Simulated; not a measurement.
# SiC (F-43m): V_C, q = −2, part 2 of 2

Wanted: the geometry of V_C at charge −2 in SiC (F-43m), and the states that it brings. We take a cell of 96 host atoms with 1 C taken out.

Plane-wave PAW DFT, r2SCAN; relaxation and single points of a defect supercell at fixed charge in a uniform background.

So far: Set-up; Geometry, r2SCAN.

## 3. Single point on the relaxed structure

Level of this step: plane-wave PAW DFT, r2SCAN; single point of a charged defect supercell on the structure relaxed with r2SCAN; PAW set soft_1.

Defect states can disperse in a cell of this size, so the energy is taken again at a 2×2×2 shifted mesh, on the relaxed structure. This run also reports how far each state near the gap is spread, and the spin density at the nuclei.

The sampling is now a 2×2×2 shifted mesh.

qm2_M2.point/input.yaml reads:

```yaml
crystal:
  checkpoint: "../qm2_M2.relax.run"
  host: checkpoint
total_charge: -2
basis:
  ecutwfc: 500
  xc_grid: 2
hamiltonian:
  xc: r2scan
  pseudopotentials: { kind: paw, paw: { folder: soft_1 } }
kpoints:
  mp_grid: { grid: [2, 2, 2], shift: [0.5, 0.5, 0.5] }
magnetization:
  spin_polarized: true
  initial_magnetization: 2
  spin_locking: { lock_magnetization: hard }
scf:
  occupations: { method: fermi_dirac, width: 0.01 }
  max_iter: 100
output:
  forces: true
  eigenvalues: true
  charged_corrections:
    epsilon: 7.06
    static_epsilon: 10.43
    defect_position: [0.416667, 0.5625, 0.5625]
  eigenstates: { localisation: true }
  populations: true
  efg: {}
checkpoint:
  read: "../qm2_M2.relax.run"
  write: "../qm2_M2.point.run"
  compress: false
  write_wavefunctions: false
  write_every: 100000
```

Command:

```sh
$ dft run input.yaml --threads 4 --pin off --max-ram 15073MiB --backend cpu --events-out ev --progress --plain --runs-dir out
```

Numbers of over 12 decimals in the logs are rounded to 6 here.

What it wrote:

```text
[...]
crystal.checkpoint: the structure is that of <dir>, a `relax` run, at its step 9: its result, under r2scan at a charge of -2 e; 95 atoms read, 0 with a starting moment; crystal.structure_sha256 for this input is
[...]
Crystal: 95 atoms, lattice volume = 992.252 Å³
Basis set: ecut = 500 eV, 25191 PW (Γ), exchange–correlation on 144×180×180 points (8 copies of the dense FFT grid, shifted against one another)
Bands: 287, of which v1, the nominal top of the filled ones, is band 191 counted from 1 (190 counted from 0)
Symmetry: 1 space group operations
[...]
k-points: 4 of 8 (time reversal used)
[...]
Stability of the state it starts from, as read at its close in the collinear treatment: not read, because the mixer in use, unlike msr1, does not test its closes by its own steps (another_mixer); its run was given moments
Starting moments: Σ|m| = 2 μB on 95 of 95 sites; this step starts from the density that it was given
[...]
SCF iter  10: F=-42504.386361 eV  HF=-42504.386361 eV  |F-HF|=2.55e-10  |Δ(HF+E_count)|=   2.05e-8  Δρ=6.34e-7 (↑5.62e-7 ↓6.34e-7)  dr2=1.05e-8  dr2_τ=4.29e-11  dr2_m=3.77e-10  M=2.000 μB ∫|m|=2.091 μB  ethr=1.52e-11  ⟨swp⟩=4.0  Hψ=5239  notcnv=0
SCF 1 converged in 10 iterations: F = -42504.386361 eV  dr2 = 1.05e-8
[...]
this state was not tested for a lower state beside it, because the mixer in use, unlike msr1, does not test its closes by its own steps (another_mixer; see scf.mixing.algorithm and scf.lower_state_search)
SCF converged after 10 iterations
Magnetization: 2.0000 μB (192.0000 up, 190.0000 down)
Absolute magnetization: 2.0963 μB (∫|ρ↑−ρ↓|, with the PAW one-centre terms)
[...]
Per-site moments (μB) at R_I (Å): [(0.00253503, 0.777301), (0.0010972, 0.778495), (0.0025436, 0.776664), [... 92 left out ...]
Free energy (F): -42504.386361 eV
[...]
Internal energy: -42504.384676 eV  (E = F + TS)
E sigma→0 (E₀):  -42504.385518 eV
Entropy (-TS):   -0.001685 eV (-0.018 meV/atom)
Fermi energy:    11.527730 (↑ 11.741742, ↓ 11.076486) eV
[...]
--- Forces (eV/Å), atoms counted from 1 ---
  atom   1  Si     0.06278334    -0.01153646    -0.00385465
  atom   2  C     -0.05532519     0.00215656     0.00170836
  [... 21 atoms left out ...]
  atom  24  C     -0.01013903    -0.03707621    -0.01662138
  [... 21 atoms left out ...]
  atom  46  C     -0.08018031    -0.07110760    -0.00796426
  [... 1 atom left out ...]
  atom  48  C      0.00301426     0.08115694    -0.02001918
  [... 4 atoms left out ...]
  atom  53  Si    -0.00789310    -0.00305311     0.04706928
  atom  54  Si    -0.08009259     0.03934333    -0.07576201
  [... 4 atoms left out ...]
  atom  59  C      0.02201765    -0.06011486     0.06676173
  atom  60  Si    -0.10011109    -0.05192086     0.04725988
  atom  61  C     -0.01326601     0.01358735     0.03481011
  [... 21 atoms left out ...]
  atom  83  C     -0.03740212     0.07069709    -0.04987574
  atom  84  Si     0.00651446     0.01468508    -0.08799655
  [... 11 atoms left out ...]
  max |Σ_I F_I| component: 1.01e-2 eV/Å
--- PAW observables at the nuclei: V_zz in 10²¹ V/m², potentials from the cell's mean, atoms counted from 1 ---
  [... 46 lines on atoms farther from the defect left out ...]
  atom  24  C  V_zz =    +0.916166   η = 0.0257   by run symmetry: allowed
            electrostatic potential = -418.304840 V   contact ρ = 865.834232 e/Å³   contact ρ_s (e/Å³): all electrons +0.364215, valence +0.368609
  [... 42 lines on atoms farther from the defect left out ...]
  atom  46  C  V_zz =    +0.915287   η = 0.0517   by run symmetry: allowed
[...]
atom  48  C  V_zz =    +0.384438   η = 0.4543   by run symmetry: allowed
[...]
atom  53  Si V_zz =    +1.441937   η = 0.4033   by run symmetry: allowed
[...]
atom  54  Si V_zz =    +1.369967   η = 0.6668   by run symmetry: allowed
[...]
atom  59  C  V_zz =    +0.369416   η = 0.3819   by run symmetry: allowed
[...]
atom  60  Si V_zz =    +1.327612   η = 0.4937   by run symmetry: allowed
[...]
atom  61  C  V_zz =    +0.885895   η = 0.0537   by run symmetry: allowed
[...]
atom  83  C  V_zz =    +0.954124   η = 0.0753   by run symmetry: allowed
[...]
atom  84  Si V_zz =    +1.716853   η = 0.3126   by run symmetry: allowed
[...]
--- Charged-cell corrections in eV (Makov–Payne, q = -2.000 e, ε = 7.060 of the electrons, 10.430 with the ions) ---
[...]
E_corr1          = +1.165192  (monopole, q²α_M/2εL)
  F Makov-Payne    = n/a  (the rows are of the electrons' constant alone; dft place-levels tells what screens the charge)
[...]
--- Band table (eV; the first three rows and the last of 8) ---
[...]
[... further k-points left out ...]
--- Löwdin populations: 95 sites ---
  site symbol       q [e]    m [muB]
     0     Si      2.9689     0.0140
     1      C      4.9819     0.0043
  [... 21 atoms left out ...]
    23      C      4.9478     0.0376
  [... 21 atoms left out ...]
    45      C      4.9480     0.0381
  [... 1 atom left out ...]
    47      C      4.9641     0.0093
  [... 4 atoms left out ...]
    52     Si      3.3634     0.1971
    53     Si      3.3425     0.1609
  [... 4 atoms left out ...]
    58      C      4.9627     0.0097
    59     Si      3.3542     0.1679
    60      C      4.9495     0.0424
  [... 21 atoms left out ...]
    82      C      4.9455     0.0311
    83     Si      3.3543     0.1612
  [... 11 atoms left out ...]
  spilling = 0.010691 (of n_electrons = 382.000000)
```

It took 4.8 min on 4 threads of Arm Neoverse V2, shared host; peak memory 7.4 GiB; 18 min of CPU time.

Under r2SCAN at a 2×2×2 shifted mesh the largest force component on this structure is 0.13 eV/Å, so it isn't at rest in these settings.

From eigenstates.tsv, first k-point; energies on the run's zero. The participation number counts the atoms that a state is spread over, of 95; bands count from 0.

| spin | band | energy (eV) | occupation | participation | largest share on | share |
| --- | --- | --- | --- | --- | --- | --- |
| down | 184 | 8.708 | 1.00 | 67.6 | C89 | 0.03 |
| down | 185 | 8.761 | 1.00 | 62.4 | C48 | 0.03 |
| down | 186 | 8.911 | 1.00 | 62.8 | C71 | 0.03 |
| down | 187 | 9.056 | 1.00 | 67.0 | C34 | 0.03 |
| down | 188 | 9.151 | 1.00 | 60.1 | C73 | 0.03 |
| down | 189 | 10.836 | 1.00 | 13.6 | Si84 | 0.14 |
| down | 190 | 11.497 | 0.00 | 89.5 | Si54 | 0.02 |
| down | 191 | 11.957 | 0.00 | 27.7 | Si54 | 0.09 |
| down | 192 | 12.239 | 0.00 | 18.2 | Si60 | 0.13 |
| down | 193 | 12.323 | 0.00 | 83.0 | Si54 | 0.03 |
| down | 194 | 12.617 | 0.00 | 72.8 | Si54 | 0.04 |
| up | 186 | 8.893 | 1.00 | 63.1 | C71 | 0.03 |
| up | 187 | 9.036 | 1.00 | 65.8 | C34 | 0.03 |
| up | 188 | 9.136 | 1.00 | 59.5 | C73 | 0.03 |
| up | 189 | 10.690 | 1.00 | 13.8 | Si84 | 0.14 |
| up | 190 | 11.037 | 1.00 | 15.5 | Si53 | 0.13 |
| up | 191 | 11.380 | 1.00 | 88.4 | Si60 | 0.02 |
| up | 192 | 12.102 | 0.00 | 16.6 | Si60 | 0.13 |
| up | 193 | 12.246 | 0.00 | 87.7 | Si54 | 0.02 |
| up | 194 | 12.438 | 0.00 | 88.0 | Si54 | 0.02 |
| up | 195 | 12.928 | 0.00 | 84.0 | Si84 | 0.03 |
| up | 196 | 13.029 | 0.00 | 87.1 | Si21 | 0.02 |

Löwdin populations of the atoms near the centre, and their excess over far atoms of the same element, which can also hold differences between inequivalent host sites (the log counts sites from 0):

| atom | distance from the centre (Å) | electrons | excess |
| --- | --- | --- | --- |
| Si54 | 1.75 | 3.342 | 0.374 |
| Si60 | 1.78 | 3.354 | 0.386 |
| Si84 | 1.79 | 3.354 | 0.386 |
| Si53 | 1.79 | 3.363 | 0.395 |
| C83 | 3.00 | 4.945 | -0.036 |
| C24 | 3.00 | 4.948 | -0.034 |
| C61 | 3.00 | 4.950 | -0.032 |
| C46 | 3.00 | 4.948 | -0.033 |

The largest moments in the atoms' spheres: Si53 0.04, Si60 0.04, Si54 0.04, Si84 0.03, C61 0.03, C46 0.03 μB.

Isotropic hyperfine couplings from the contact spin densities (Fermi contact term with core polarisation, no dipolar part), the largest:

| atom | isotope | distance from the centre (Å) | contact spin density (e/Å³) | A (MHz) |
| --- | --- | --- | --- | --- |
| Si53 | 29Si | 1.79 | 1.66 | -109.0 |
| Si60 | 29Si | 1.78 | 1.38 | -91.0 |
| Si54 | 29Si | 1.75 | 1.30 | -85.4 |
| Si84 | 29Si | 1.79 | 1.29 | -85.2 |
| C46 | 13C | 3.00 | 0.380 | 31.6 |
| C61 | 13C | 3.00 | 0.374 | 31.1 |
| C24 | 13C | 3.00 | 0.364 | 30.3 |
| C83 | 13C | 3.00 | 0.301 | 25.1 |
| C55 | 13C | 3.15 | 0.179 | 14.9 |
| Si37 | 29Si | 4.70 | 0.222 | -14.6 |

From the caveats of place-levels on the r2SCAN run of this state at a 2×2×2 shifted mesh, each cut to its opening words:

- charge −2 (2 μB): it parts from the run at its places by a charge that spreads by about 1.7 Å along one vector (1.3 Å or more is wide), by its potential at epsilon 7.06, taken [...]
- charge −2 (2 μB): a band-filling correction moves a carrier to the host's band edge, which changes its energy by -1.236 eV
- charge −2 (2 μB): its moments are held at its close (magnetization.spin_locking), by a field of 0.214 eV a Bohr magneton, and its energy and levels are of the state that this [...]
- charge −2 (2 μB): flagged: stability check not made

## 4. Summary of results

| Quantity | Value |
| --- | --- |
| charge | −2 |
| total moment | 2.00 μB, locked in the input |
| energy gained in the first finished relaxation of this state as set up | 3.23 eV, from the randomly displaced start |
| largest displacement from the ideal sites | 0.23 Å |
| atoms nearest to the centre | Si 1.75, Si 1.78, Si 1.79, Si 1.79, C 3.00, C 3.00, C 3.00, C 3.00 Å |
| states at the filling edge | filled in part |

What this shows: At charge −2 the cell relaxes by 3.23 eV from its start (a figure that depends in part on that start) in its first finished relaxation; after the last one (r2SCAN) atoms stand up to 0.23 Å from the ideal sites. place-levels (r2SCAN) holds charge −2 at 2 μB (lowest) and 0 μB (0.02 eV over the lowest), and puts (−1/−2) at 1.70 eV (with band filling) (no change of the lowest state) above the valence top, with a gap of 1.70 eV. The energy fell by 3.227 eV from the randomly displaced start; against the sites as typed, Si54 ends farthest off, by 0.23 Å, once the mean shift is taken out. Against a neutral run at the same places, place-levels reads the difference in charge as wide (1.74 Å where it is widest against the cell, wide from 1.31 Å); the carrier so read can be that of either run. Under r2SCAN at a 2×2×2 shifted mesh, some levels at the filling edge are filled in part, under a smearing of 0.01 eV. Under r2SCAN at a 2×2×2 shifted mesh, the place-levels run that reads this state adds a band-filling term of -1.24 eV, which it does where it finds carriers beyond a band edge of the host. Under r2SCAN the spin or a carrier reads as spread out; as far as it is, those hyperfine couplings shrink as the cell grows and aren't those of a centre alone. Limits: r2SCAN makes the gap too small and tends to spread out bound carriers; force components of up to 0.13 eV/Å remain in a run at the final settings.

[Logs are printed without paths, hosts, clocks, repeated set-up lines and the standing remarks that a program may print on its own settings, such as how far it seeks lower states.]

[Hosts, paths, dates, database ids (printed as entryN), source tags and the programs' standing remarks are cut or masked in the printed files.]

[A defect's name tells the site on which it was built; relaxed atoms can leave that site.]

[For some hosts the program warned that the k-mesh of the response run may be too coarse for force constants and the static dielectric constant; such warnings are not shown here.]
